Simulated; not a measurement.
## Phonon-limited resistivity of CaSi3Ir (I4mm)

Aim: how strongly do electrons couple to phonons in CaSi3Ir (I4mm), and what resistivity does that give?

Program: an electronic-structure code. Level of theory: DFT PBEsol, scalar-relativistic, plane waves, PAW. Results are calculated unless marked as measured.

**Measured values to reproduce.**

“Crystallographic and superconducting properties of the fully-gapped noncentrosymmetric 5d-electron superconductors CaMSi3 (M=Ir, Pt)” (2010, arxiv:1006.4807) reports for CaIrSi3, by relaxation calorimetry (arc-melted polycrystal): Sommerfeld coefficient γ (normal-state electronic coefficient, in 1 T) 5.8 mJ/(mol K²).

Report form: the programs' logs are mostly left out.

## Step 1: The starting structure

Symmetry: I4mm, No. 107, tetragonal system. The conventional cell has a = 4.189 Å, b = 4.189 Å, c = 9.887 Å, α = 90.00°, β = 90.00°, γ = 90.00°. Nearest to Ca lie 12 Si at 3.10 to 3.31 Å and 4 Ir at 3.30 Å. Si has 1 Ir at 2.35 Å and 4 Si at 2.57 Å and 4 Ca at 3.10 Å nearest. Nearest to Si lie 2 Ir at 2.37 Å and 6 Si at 2.57 to 2.96 Å and 4 Ca at 3.17 to 3.31 Å. Nearest to Ir lie 5 Si at 2.35 to 2.37 Å and 4 Ca at 3.30 Å. Farther neighbours are not listed.

## Step 2: Relaxation

Lattice constant and positions set the bands and the force constants, so the cell is relaxed first.

input.yaml reads:

```yaml
crystal:
  lattice:
    - [-2.0945033, 2.0945033, 4.94328244]
    - [2.0945033, -2.0945033, 4.94328244]
    - [2.0945033, 2.0945033, -4.94328244]
  atoms:
    - { symbol: Ca, position: [0.99997465, 0.99997465, 0.0] }
    - { symbol: Si, position: [0.40895194, 0.40895194, 0.0] }
    - { symbol: Si, position: [0.25904259, 0.75904259, 0.5] }
    - { symbol: Si, position: [0.75904259, 0.25904259, 0.5] }
    - { symbol: Ir, position: [0.64711824, 0.64711824, 0.0] }
kpoints:
  mp_grid: { grid: [8, 8, 8] }
hamiltonian:
  xc: pbesol
scf:
  occupations: { method: gaussian, width: 0.1 }
output:
  forces: true
  stress: true
  eigenvalues: true
relax:
  adjacent_minimum: "off"
  f_tol: 0.005
  max_steps: 80
  cell: { stress_tol: 0.05 }
```

Started as:

```sh
> dft run input.yaml --threads 16 --pin off --max-ram 61440MiB --backend cuda --events-out ev --progress --plain --runs-dir out
```

Elapsed: 3.8 s, on 1 × NVIDIA GB200 with 16 threads of Arm Neoverse V2, shared host; peak memory 1.1 GiB; 10 s of CPU time.

Step by step:

```
step  energy less that of the first step (eV)  largest force component (eV/Å)  pressure (GPa)  volume (Å³)
   1                                   0.0000                          0.1610           -1.84        86.74
   2                                  -0.0083                          0.0245            0.20        85.33
   3                                  -0.0084                          0.0123            0.01        85.45
   4                                  -0.0085                          0.0030            0.00        85.46
  5*                                  -0.0082                          0.0030            0.00        85.46
```

Relaxation steps marked * repeat the geometry before them on a plane-wave basis chosen anew for their cell, so energy and pressure can jump there.

The run keeps the 8 symmetry operations that it works with, so distortions that break them were not tested.

```csv
"conventional cell, symmetrised",before,after,change
a (Å),4.189,4.164,-0.6 %
b (Å),4.189,4.164,-0.6 %
c (Å),9.887,9.858,-0.3 %
volume (Å³/atom),17.35,17.09,-1.5 %
```

Numbers from this step:

```
pressure          : -0.004892 GPa
volume per atom   : 17.09 Å³
metallic on mesh  : yes
gap on the k-mesh : 0 eV
```

The largest force is now 0.0030 eV/Å and the largest stress component 0.0056 GPa.

## Step 3: Relaxing tightly for phonons

Phonons are second derivatives about the minimum, so the remaining forces must be small: the thresholds are tightened.

input.yaml reads:

```yaml
crystal:
  lattice:
    - [-2.08205564, 2.08205564, 4.9287880257]
    - [2.08205564, -2.08205564, 4.9287880257]
    - [2.08205564, 2.08205564, -4.9287880257]
  atoms:
    - { symbol: Ca, position: [0.9992353239, 0.9992353239, 0.0] }
    - { symbol: Si, position: [0.4099306598, 0.4099306598, 0.0] }
    - { symbol: Si, position: [0.2590477588, 0.7590477588, 0.5] }
    - { symbol: Si, position: [0.7590477588, 0.2590477588, 0.5] }
    - { symbol: Ir, position: [0.6468685088, 0.6468685088, 0.0] }
kpoints:
  mp_grid: { grid: [10, 10, 10] }
hamiltonian:
  xc: pbesol
scf:
  occupations: { method: methfessel_paxton, width: 0.2 }
output:
  forces: true
  stress: true
  eigenvalues: true
relax:
  adjacent_minimum: "off"
  f_tol: 0.001
  max_steps: 60
  cell: { stress_tol: 0.01 }
```

It took 4.1 s on 1 × NVIDIA GB200 with 16 threads; peak memory 1.1 GiB.

Step by step:

```csv
step,energy less that of the first step (eV),largest force component (eV/Å),pressure (GPa),volume (Å³)
1,0.0000,0.0433,0.09,85.46
2,-0.0004,0.0116,-0.01,85.54
3,-0.0004,0.0087,0.00,85.53
4,-0.0004,0.0004,0.00,85.52
5,-0.0004,0.0004,0.00,85.52
```

The log counts 1 steps on a newly chosen plane-wave basis, not all of them marked here; energy and pressure can jump at such steps.

```
conventional cell, symmetrised  before  after  change
                         a (Å)   4.164  4.171  +0.2 %
                         b (Å)   4.164  4.171  +0.2 %
                         c (Å)   9.858  9.833  -0.2 %
              volume (Å³/atom)   17.09  17.10  +0.1 %
```

The relaxed structure:

```xyz
5
Lattice="-2.0854 2.0854 4.9166 2.0854 -2.0854 4.9166 2.0854 2.0854 -4.9166" Properties=species:S:1:pos:R:3 pbc="T T T"
Ca    0.0000    0.0000    9.8293
Si    0.0000    0.0000    4.0250
Si    2.0854    0.0000    2.5484
Si    0.0000    2.0854    2.5484
Ir    0.0000    0.0000    6.3608
```

This step gave:

```yaml
pressure: 0.002651 GPa
volume_per_atom: 17.10 Å³
```

The largest force is now 3.6e-4 eV/Å and the largest stress component 0.0056 GPa, small enough for phonons.

## Step 4: Electron–phonon run: q 3×3×3, k 9×9×9, scattering 16×16×16

Phonons, couplings and the Boltzmann equation in one run.

input.yaml reads:

```yaml
crystal:
  lattice:
    - [-2.0853641158, 2.0853641158, 4.9165838051]
    - [2.0853641158, -2.0853641158, 4.9165838051]
    - [2.0853641158, 2.0853641158, -4.9165838051]
  atoms:
    - { symbol: Ca, position: [0.999606579, 0.999606579, 0.0] }
    - { symbol: Si, position: [0.4093247903, 0.4093247903, 0.0] }
    - { symbol: Si, position: [0.2591635511, 0.7591635511, 0.5] }
    - { symbol: Si, position: [0.7591635511, 0.2591635511, 0.5] }
    - { symbol: Ir, position: [0.6468715387, 0.6468715387, 0.0] }
kpoints:
  mp_grid: { grid: [9, 9, 9] }
hamiltonian:
  xc: pbesol
scf:
  occupations: { method: methfessel_paxton, width: 0.2 }
output:
  eigenvalues: true
phonons:
  method: dfpt
  qmesh: [3, 3, 3]
  temperatures: { t_max: 1000, t_step: 50 }
  qpath:
    path:
      - [0.0, 0.0, 0.0]
      - [0.0, 0.0, 0.5]
      - [0.25, 0.25, 0.25]
      - [0.0, 0.5, 0.0]
      - [0.0, 0.0, 0.0]
      - [0.5, 0.5, -0.5]
    npoints: 6
  electrical_resistivity:
    mesh: [16, 16, 16]
    temperatures: [20.0, 50.0, 80.0, 100.0, 150.0, 200.0, 273.0, 300.0, 400.0, 500.0, 600.0, 800.0]
  superconductivity: { mesh: [16, 16, 16] }
```

Wall time 75 s (1 × NVIDIA GB200 with 16 threads); peak memory 6.2 GiB; 10 min of CPU time.

This step gave:

```
zero-point energy                                                              : 0.2084 eV/cell
share of imaginary modes in the plain interpolation between solved wavevectors : 0
highest frequency, solved or plainly interpolated                              : 440 cm⁻¹
Debye temperature (second moment)                                              : 460 K
resistivity at 300 K                                                           : 29.95 μΩ cm, mean of the axes
coupling constant λ                                                            : 0.5398
density of states at the Fermi level                                           : 0.9441 states/eV a spin and cell
log mean phonon energy ħω_log                                                  : 19.63 meV
transport coupling constant λ_tr                                               : 0.5292, 0.5292, 0.5343 (xx, yy, zz)
Drude plasma energy                                                            : 4.2, 4.2, 4.845 eV (xx, yy, zz)
resistivity times mean free path                                               : 16.96, 16.96, 12.93 × 10⁻¹⁶ Ω m² (xx, yy, zz)
second-moment phonon energy ħω₂                                                : 25.94 meV
```

Resistivity, by row:

| T (K) | ρ_xx (μΩ cm) | ρ_yy | ρ_zz | ρ by Ziman's lowest order, mean | ρ by relaxation times, mean | within 2 % of the coarser mesh |
| --- | --- | --- | --- | --- | --- | --- |
| 20 | 0.06148 | 0.06148 | 0.04275 | 0.08847 | 0.07284 | no |
| 50 | 1.374 | 1.374 | 1.055 | 1.546 | 1.335 | no |
| 80 | 4.18 | 4.18 | 3.231 | 4.331 | 3.937 | no |
| 100 | 6.53 | 6.53 | 5.039 | 6.567 | 6.118 | no |
| 150 | 13.05 | 13.05 | 10.06 | 12.6 | 12.21 | no |
| 200 | 19.69 | 19.69 | 15.2 | 18.7 | 18.44 | no |
| 273 | 29.02 | 29.02 | 22.5 | 27.33 | 27.24 | no |
| 300 | 32.35 | 32.35 | 25.14 | 30.45 | 30.4 | no |
| 400 | 44.28 | 44.28 | 34.67 | 41.69 | 41.72 | no |
| 500 | 55.71 | 55.71 | 43.96 | 52.62 | 52.63 | no |
| 600 | 66.8 | 66.8 | 53.12 | 63.34 | 63.25 | no |
| 800 | 88.16 | 88.16 | 71.21 | 84.34 | 83.9 | no |

By its own test the run is not converged in the mesh. λ = 0.540 and 29.9 μΩ cm at 300 K. The run's own test puts 20 % between its two finest meshes on the component of the resistivity at 300 K that moves most, so it is not converged.

[end of part 1 of 2]

[Logs are printed without paths, hosts, clocks, repeated set-up lines and the standing remarks that a program may print on its own settings, such as how far it seeks lower states.]

[Hosts, paths, dates, database ids (printed as entryN), source tags and the programs' standing remarks are cut or masked in the printed files.]
